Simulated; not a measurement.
# TiO2 (model structure) sheet: optical absorption, part 2 of 2

A sheet has no bulk dielectric constant, so the results for TiO2 (model structure) are given per area. The cell was made here by substitution or stacking, whether or not such a phase is known.

DFT, PBE, plane-wave PAW, default files, scalar-relativistic, independent-particle optical response without local fields.

So far: Starting point; Relaxation.

### Step 3. Ground state and bands

First the ground state: is it a metal or has it a gap?

This step: DFT, PBE, plane-wave PAW, default files, scalar-relativistic, ground state.

The cell differs from the one that the last finished run ended in (c 28.346 → 16.930 Å).

Contents of input.yaml:

```yaml
crystal:
  lattice:
    - [2.9892020746, -6.66518e-05, 0.0]
    - [1.4946573733, 2.5886924081, 0.0]
    - [0.0, 0.0, 16.93]
  atoms:
    - { symbol: Ti, position: [-0.0003509873, -0.0003509873, 0.500001975] }
    - { symbol: O, position: [0.3329245625, 0.3329245625, 0.5570009524] }
    - { symbol: O, position: [0.6662518248, 0.6662518248, 0.4429990476] }
kpoints:
  mp_grid: { grid: [10, 10, 1] }
  band_path:
    path:
      - [0.0, 0.0, 0.0]
      - [0.0, -0.5, 0.0]
      - [0.33333333, -0.33333333, 0.0]
      - [0.0, 0.0, 0.0]
    npoints: 20
scf:
  occupations: { method: fermi_dirac, width: 0.05 }
  n_extra_bands: 7
hamiltonian:
  xc: pbe
  pseudopotentials: { kind: paw }
output:
  forces: true
  stress: true
  populations: true
  write_bands: true
```

Started as:

```sh
$ dft run input.yaml --threads 4 --pin off --max-ram 8192MiB --backend cpu --events-out ev --progress --plain --runs-dir out
```

Numbers of over 12 decimals in the logs are rounded to 6 here.

The log of the run:

```text
[...]
Crystal: 3 atoms, lattice volume = 131.008 Å³
Basis set: ecut = 420 eV, 2481 PW (Γ), exchange–correlation on 40×40×240 points (8 copies of the dense FFT grid, shifted against one another)
Bands: 19, of which v1, the nominal top of the filled ones, is band 12 counted from 1 (11 counted from 0)
Symmetry: 2 space group operations
[...]
k-points: 31 of 100 (time reversal used)
[...]
SCF iter   1: F=—  HF=-3638.318548 eV  |F-HF|=—  |Δ(HF+E_count)|=         —  Δρ=2.81e-3  dr2=4.10e-3  ethr=1.77e-3  ⟨swp⟩=7.7  Hψ=3515  notcnv=0
[...]
SCF iter   8: F=-3638.318377 eV  HF=-3638.318377 eV  |F-HF|=2.23e-9  |Δ(HF+E_count)|=   3.39e-7  Δρ=6.68e-6  dr2=4.17e-8  ethr=4.17e-10  ⟨swp⟩=13.5  Hψ=3396  notcnv=0
SCF 1 converged in 8 iterations: F = -3638.318377 eV  dr2 = 4.17e-8
[...]
NSCF: frozen V_eff on 61 k-points
SCF converged after 8 iterations
Free energy (F): -3638.318377 eV
[...]
Internal energy: -3638.318377 eV  (E = F + TS)
E sigma→0 (E₀):  -3638.318377 eV
Fermi energy:    -2.903999 eV
[...]
--- Forces (eV/Å), atoms counted from 1 ---
  atom   1  Ti    -0.00024721    -0.00014272    -0.00083278
  atom   2  O     -0.00006007    -0.00003468    -0.00166824
  atom   3  O      0.00030735     0.00017744     0.00260823
  max |Σ_I F_I| component: 1.07e-4 eV/Å
--- Stress (GPa, compression-positive) ---
        0.005201      -0.000015      -0.000432
       -0.000015       0.005218      -0.000249
       -0.000432      -0.000249      -0.006538
  P = ⅓ Tr σ = 0.0013 GPa (0.013 kbar)
--- Band table (eV; the first three rows and the last of 31) ---
  k-point 0: bands = [... 8 lower, -7.9149, -4.9425, -4.4783, -4.4783, -1.5877, -1.5876, 0.1182, 2.5945, ... 3 higher]
  k-point 1: bands = [... 8 lower, -7.7941, -4.9962, -4.7129, -4.6927, -1.4538, -1.3569, 0.0786, 2.2570, ... 3 higher]
  k-point 2: bands = [... 8 lower, -7.4398, -5.9539, -5.1106, -4.3959, -1.2620, -0.9187, -0.0583, 1.7530, ... 3 higher]
  k-point 30: bands = [... 8 lower, -6.8405, -5.9812, -5.5020, -4.9420, -1.3410, -0.5539, -0.4836, 2.0289, ... 3 higher]
--- Löwdin populations: 3 sites ---
  site symbol       q [e]
     0     Ti     10.6509
     1      O      6.6272
     2      O      6.6271
  spilling = 0.003952 (of n_electrons = 24.000000)
```

Run time: 2.4 s. Hardware: 4 threads of Intel Xeon Platinum 8488C (Sapphire Rapids), shared host; peak memory 0.49 GiB; 9.1 s of CPU time.

Reading the cycles: dr2 is the Hartree energy of the density residual (eV), the measure of convergence; HF is the Harris–Foulkes estimate of the energy, which meets the free energy F at convergence.

Numbers from this step:

| Quantity | Value |
| --- | --- |
| free energy | -3638.3184 eV |
| Fermi energy | -2.904 eV |
| gap by band count | 2.720 eV |
| electrons | 24 |
| symmetry operations | 2 |
| gap on the k-mesh | 2.720 eV |
| gap on the path | 2.705 eV |
| least direct gap on the path | 2.891 eV |

There is a gap, 2.71 eV on the path, so no carriers' term is needed.

Electronic bands along the path, in eV, zero at the Fermi level; v1 is the highest filled band, c1 the lowest empty one:

```csv
point,v4,v3,v2,v1,c1,c2,c3,c4
Γ,-5.01,-2.04,-1.57,-1.57,1.32,1.32,3.02,5.50
halfway,-4.38,-3.42,-2.39,-1.44,1.71,2.17,2.74,4.53
M,-3.94,-3.08,-2.60,-2.04,1.56,2.35,2.42,4.93
halfway,-3.39,-3.33,-2.88,-2.14,1.63,2.43,2.50,4.93
K,-4.16,-2.83,-2.83,-2.46,1.53,2.59,2.59,4.89
halfway,-4.23,-3.30,-2.89,-1.41,2.01,2.14,2.62,4.67
Γ,-5.01,-2.04,-1.57,-1.57,1.32,1.32,3.02,5.50
```

### Step 4. Spectrum

The spectrum is a sum over vertical transitions between filled and empty bands at the fixed density, so many empty bands are needed.

This step: DFT, PBE, plane-wave PAW, default files, scalar-relativistic, independent-particle optical response without local fields.

input.yaml, the sections that differ from step 3:

```yaml
kpoints:
  mp_grid: { grid: [10, 10, 1] }
scf:
  occupations: { method: fixed }
output:
  optics:
    e_range: [0, 12]
    de: 0.05
    sigma: 0.1
    nscf_kmesh: { grid: [18, 18, 1] }
    bands: { spectra_wanted_up_to: 12 }
# crystal, hamiltonian: as in step 3
```

The log of the run:

```text
[...]
Crystal: 3 atoms, lattice volume = 131.008 Å³
Basis set: ecut = 420 eV, 2481 PW (Γ)
Bands: 16, of which v1, the nominal top of the filled ones, is band 12 counted from 1 (11 counted from 0)
Symmetry: 2 space group operations
[...]
k-points: 31 of 100 (time reversal used)
[...]
SCF iter   1: F=—  HF=-3638.318884 eV  |F-HF|=—  |Δ(HF+E_count)|=         —  Δρ=2.81e-3  dr2=4.14e-3  ethr=1.77e-3  ⟨swp⟩=4.6  Hψ=2509  notcnv=0  defer=36
[...]
SCF iter  11: F=-3638.318366 eV  HF=-3638.318366 eV  |F-HF|=2.73e-12  |Δ(HF+E_count)|=  1.09e-11  Δρ=6.23e-8  dr2=3.07e-12  ethr=1.00e-12  ⟨swp⟩=6.2  Hψ=1732  notcnv=0
SCF 1 converged in 11 iterations: F = -3638.318366 eV  dr2 = 3.07e-12
[...]
output.optics: what the bands over the 26 summed would add to eps1, eps2 and the energy-loss function is held between a lower and an upper bound (16 Lanczos steps). eps1, eps2 and their loss function (loss_summed_bands) are given on every row as the summed bands alone make them. Along an axis, on a row where the two bounds hold the loss function to about 1 % of the greater of itself and 0.5 % of |1/eps|, its cell (loss_completed) is given, with the completed eps1 and eps2 that it is formed of (a cell that is left empty reads nan in the table and null in the record). The two bounds hold it so along every axis on all 241 rows up to 12.000 eV. [rest of the remark cut]
SCF converged after 11 iterations
Free energy (F): -3638.318366 eV
[...]
Internal energy: -3638.318366 eV  (E = F + TS)
E sigma→0 (E₀):  -3638.318366 eV
Fermi energy:    -4.307969 eV
[...]
--- Band table (eV; the first three rows and the last of 31) ---
  k-point 0: bands = [... 8 lower, -7.9149, -4.9425, -4.4783, -4.4783, -1.5876, -1.5876, 0.1183, 2.5946]
  k-point 1: bands = [... 8 lower, -7.7941, -4.9962, -4.7129, -4.6927, -1.4538, -1.3569, 0.0787, 2.2572]
  k-point 2: bands = [... 8 lower, -7.4398, -5.9538, -5.1106, -4.3959, -1.2620, -0.9186, -0.0582, 1.7531]
  k-point 30: bands = [... 8 lower, -6.8405, -5.9812, -5.5020, -4.9420, -1.3409, -0.5539, -0.4836, 2.0290]
```

The job ended after 17 s (4 threads; peak memory 0.95 GiB).

Numbers from this step:

| Item | Value |
| --- | --- |
| static polarisability along x | 2.303 Å |
| onset (0.5 % absorbance, or the direct gap if higher) | 2.891 eV |
| strongest absorbance peak | 7.162 eV |
| peak absorbance | 18.14 % |
| least direct gap on the mesh | 2.891 eV |
| bands summed | 26 |
| spectra valid up to | 15.51 eV |
| program's estimate of the k-sum error in Im epsilon | 0.09 % |
| electrons in the f-sum | 9.825 |

The absorbance of the free sheet, E ∥ x or y has structure finer than the step of the table below, so its rows give means over 0.25 eV, whole bins alone (the curve runs from 0 to 12 eV). Peaks (eV: height): 3.700: 7.13, 4.400: 12.9, 5.500: 9.51, 6.050: 16.6, 7.150: 18.1, 7.950: 15.8, 9.750: 8.30.

Table of absorbance of the free sheet, E ∥ x or y by photon energy; means over each step:

```csv
photon energy (eV),"absorbance of the free sheet, E ∥ x or y (%)"
2.50,5.8e-5
2.75,0.299
3.00,2.81
3.25,5.06
3.50,5.75
3.75,6.38
4.00,4.60
4.25,9.57
4.50,10.8
4.75,6.81
5.00,7.64
5.25,5.91
5.50,8.35
5.75,4.81
6.00,12.9
6.25,12.9
6.50,13.1
6.75,13.8
7.00,16.9
7.25,16.3
7.50,9.90
7.75,9.67
8.00,13.5
8.25,5.02
8.50,4.28
8.75,5.77
9.00,4.02
9.25,3.45
9.50,3.64
9.75,6.76
10.00,2.85
10.25,1.53
10.50,1.39
10.75,1.25
11.00,1.13
11.25,1.07
11.50,1.06
11.75,1.06
```

The Im polarisability per area, E ∥ x or y has structure finer than the step of the table below, so its rows give means over 0.25 eV, whole bins alone (the curve runs from 0 to 12 eV). Peaks (eV: height): 3.650: 3.30, 4.400: 5.31, 5.500: 3.01, 6.050: 5.21, 7.150: 4.92, 7.950: 3.75, 9.750: 1.46.

The Im polarisability per area, E ∥ x or y by photon energy; means over each step:

photon energy (eV), Im polarisability per area, E ∥ x or y (Å) and a bar:
```
     2.50       0.00 
     2.75       0.17 #
     3.00       1.51 ##########
     3.25       2.58 #################
     3.50       2.74 ##################
     3.75       2.87 ###################
     4.00       1.90 ############
     4.25       3.94 ##########################
     4.50       4.28 ############################
     4.75       2.42 ################
     5.00       2.60 #################
     5.25       1.89 ############
     5.50       2.61 #################
     5.75       1.39 #########
     6.00       3.95 ##########################
     6.25       3.76 #########################
     6.50       3.67 ########################
     6.75       3.74 ########################
     7.00       4.60 ##############################
     7.25       4.28 ############################
     7.50       2.32 ###############
     7.75       2.18 ##############
     8.00       3.13 ####################
     8.25       1.02 #######
     8.50       0.83 #####
     8.75       1.10 #######
     9.00       0.73 #####
     9.25       0.61 ####
     9.50       0.63 ####
     9.75       1.18 ########
    10.00       0.46 ###
    10.25       0.24 ##
    10.50       0.21 #
    10.75       0.19 #
    11.00       0.16 #
    11.25       0.15 #
    11.50       0.15 #
    11.75       0.14 #
```

Table of Re polarisability per area, E ∥ x or y by photon energy:

photon energy (eV), Re polarisability per area, E ∥ x or y (Å) and a bar from the least value:
```
      0.0       2.30 ####################
      0.5       2.33 ####################
      1.0       2.40 #####################
      1.5       2.55 #####################
      2.0       2.81 ######################
      2.5       3.36 #########################
      3.0       4.57 ##############################
      3.5       3.32 #########################
      4.0       2.87 #######################
      4.5       0.30 ############
      5.0       1.18 ###############
      5.5       1.33 ################
      6.0       3.42 #########################
      6.5       0.63 #############
      7.0      -0.01 ##########
      7.5      -2.11 #
      8.0      -2.37 
      8.5      -1.43 ####
      9.0      -1.41 ####
      9.5      -0.74 #######
     10.0      -1.29 #####
     10.5      -0.79 #######
     11.0      -0.58 ########
     11.5      -0.41 ########
     12.0      -0.27 #########
```

### Step 5. Static response with local fields

Perturbation theory gives the static response with local fields and the functional's kernel, and it needs no empty bands.

This step: DFT, PBE, plane-wave PAW, default files, scalar-relativistic, static field response by perturbation theory with local fields.

input.yaml, the sections that differ from step 4:

```yaml
crystal:
  lattice:
    - [2.9892020746, -6.66518e-05, 0.0]
    - [1.4946573733, 2.5886924081, 0.0]
    - [0.0, 0.0, 16.93]
  atoms:
    - { symbol: Ti, position: [-0.0003509873, -0.0003509873, 0.500001975] }
    - { symbol: O, position: [0.3329245625, 0.3329245625, 0.5570009524] }
    - { symbol: O, position: [0.6662518248, 0.6662518248, 0.4429990476] }
  periodic: [true, true, false]
dielectric: {}
# kpoints, scf, hamiltonian: as in step 4
# output: removed
```

The log of the run:

```text
[...]
Crystal: 3 atoms, lattice volume = 214.040 Å³
Basis set: ecut = 420 eV, 4053 PW (Γ), exchange–correlation on 40×40×384 points (8 copies of the dense FFT grid, shifted against one another)
Bands: 16, of which v1, the nominal top of the filled ones, is band 12 counted from 1 (11 counted from 0)
Symmetry: 2 space group operations
k-points: 52 of 100 (irreducible under 1 space group operation, time reversal used)
[...]
SCF iter   1: F=—  HF=-3638.318403 eV  |F-HF|=—  |Δ(HF+E_count)|=         —  Δρ=2.20e-3  dr2=3.94e-3  ethr=1.77e-3  ⟨swp⟩=6.5  Hψ=5175  notcnv=0  defer=73
[...]
SCF iter  10: F=-3638.318340 eV  HF=-3638.318340 eV  |F-HF|=2.27e-11  |Δ(HF+E_count)|=   1.31e-9  Δρ=2.07e-7  dr2=6.28e-11  ethr=1.00e-12  ⟨swp⟩=10.2  Hψ=3821  notcnv=0
SCF 1 converged in 10 iterations: F = -3638.318340 eV  dr2 = 6.28e-11
[...]
DFPT response loops at Γ: preconditioner auto → none (the input reference at scf.mixing.eps_inf says where Resta's filter doesn't serve); β = 0.50; Broyden in place of MSR1
── the response to a field inside a basis, on 10×10×1 k-points: an SCF that follows is theirs, and a resumed run solves both again ──
Bands: 13, of which v1, the nominal top of the filled ones, is band 12 counted from 1 (11 counted from 0)
k-points: 30 of 100 (time reversal used)
[...]
Eigensolver: Dense (30 Hₖ)
SCF iter   1: F=—  HF=-3638.319289 eV  |F-HF|=—  |Δ(HF+E_count)|=         —  Δρ=1.86e-4  dr2=1.45e-5  ethr=1.00e-1
[...]
SCF iter   5: F=-3638.319294 eV  HF=-3638.319294 eV  |F-HF|=5.70e-8  |Δ(HF+E_count)|=   8.50e-8  Δρ=4.60e-6  dr2=6.73e-8  ethr=5.40e-10
SCF 1 converged in 5 iterations: F = -3638.319294 eV  dr2 = 6.73e-8
[...]
SCF converged after 10 iterations
Free energy (F): -3638.318340 eV
[...]
Internal energy: -3638.318340 eV  (E = F + TS)
E sigma→0 (E₀):  -3638.318340 eV
Fermi energy:    -8.301224 eV
[...]
--- Band table (eV; the first three rows and the last of 52) ---
  k-point 0: bands = [... 8 lower, -11.9082, -8.9358, -8.4716, -8.4716, -5.5809, -5.5808, -3.8749, -1.3987]
  k-point 1: bands = [... 8 lower, -11.7873, -8.9894, -8.7063, -8.6860, -5.4471, -5.3501, -3.9146, -1.7362]
  k-point 2: bands = [... 8 lower, -11.4331, -9.9471, -9.1038, -8.3891, -5.2553, -4.9119, -4.0515, -2.2403]
  k-point 51: bands = [... 8 lower, -10.8337, -9.9746, -9.4953, -8.9352, -5.3342, -4.5472, -4.4768, -1.9643]
--- Dielectric response (ions clamped): 3 representative field directions + reference, inside a basis on a mesh of 100 k-points (Σ response iterations 21) ---
  ε∞ (high-frequency dielectric tensor):
        2.028936    -0.000017     0.000007
       -0.000017     2.028956     0.000004
        0.000007     0.000004     1.108795
  α∞ (the layer's polarisability for a field applied outside it; Å, Gaussian; ε∞ is over the cell's 27.660 Å):
        2.264813    -0.000037     0.000015
       -0.000037     2.264856     0.000009
        0.000015     0.000009     0.239472
  Born effective charges Z* (e; rows j = field, columns β = displacement):
    site 0:
         7.03029   -0.00031   -0.00057
        -0.00031    7.03065   -0.00033
        -0.00003   -0.00002    0.69768
    site 1:
        -3.51576   -0.00081   -0.00010
        -0.00081   -3.51483   -0.00006
        -0.00001   -0.00001   -0.34888
    site 2:
        -3.51453    0.00112    0.00067
         0.00112   -3.51582    0.00039
         0.00004    0.00002   -0.34880
  Z* charge neutrality: 3.129e-3 e pre-enforcement
  solved inside a basis spanned on kpoints, on 10×10×1 k-points, its susceptibility summed on 14×14×1: ε∞ is read to err by 5.0e-3, Z* by 2.9e-2 e (field_mesh: kpoints solves on kpoints); Z* is corrected for what the basis lacks
```

The job ended after 18 s (4 threads; peak memory 1.1 GiB; 68 s of CPU time).

This step gave:

| Property | Result |
| --- | --- |
| static polarisability along x | 2.265 Å |

Polarisability per area with local fields (Å):

```
2.26 0.00 0.00
0.00 2.26 0.00
0.00 0.00 0.24
```

Diagonal elements. Born, by row:

```csv
atom,Z*xx (e),Z*yy (e),Z*zz (e)
Ti1,7.03,7.031,0.698
O2,-3.516,-3.515,-0.349
O3,-3.515,-3.516,-0.349
```

The principal values of the polarisability per area with local fields are 0.24, 2.26 and 2.26 Å.

### Step 6. Summary of results

```json
{
 "gap on the path": "2.71 eV",
 "least direct gap on the path": "2.89 eV",
 "static polarisability along x": "2.30 Å",
 "onset (0.5 % absorbance, or the direct gap if higher)": "2.89 eV",
 "strongest absorbance peak": "7.16 eV",
 "peak absorbance": "18.1 %",
 "static polarisability along x (static response with local fields)": "2.26 Å"
}
```

**Reading.** At this level (PBE, independent particles) the TiO2 sheet has a static in-plane polarisability of 2.30 Å (2.26 Å with local fields) and absorbs 0.0 % of green light at normal incidence. The gap is indirect (2.71 eV), so absorption without phonons can begin only at the direct gap of 2.89 eV. Lines 0.1 eV wide carry a tail of absorption under the direct gap, past the threshold already at 2.82 eV. In the base run the highest peak of the absorbance is 18.1 % of normally incident light, at 7.16 eV (E ∥ x, up to 12 eV). With local fields and the functional's kernel the static response is 2.26 against 2.30 for independent particles (-2 %). In the base spectrum excitons and phonon-assisted transitions are missing, and so are local fields; PBE gaps are as a rule too small, which pulls the onset down and the polarisability up. In the base run ε includes the program's bounded estimate of what the bands above those summed add. In the base run the cell is 16.9 Å high, and the in-plane polarisability is (ε − 1) times that height over 4π; a run in another cell uses its own height.

[Logs are printed without paths, hosts, clocks, repeated set-up lines and the standing remarks that a program may print on its own settings, such as how far it seeks lower states.]

[Hosts, paths, dates, database ids (printed as entryN), source tags and the programs' standing remarks are cut or masked in the printed files.]
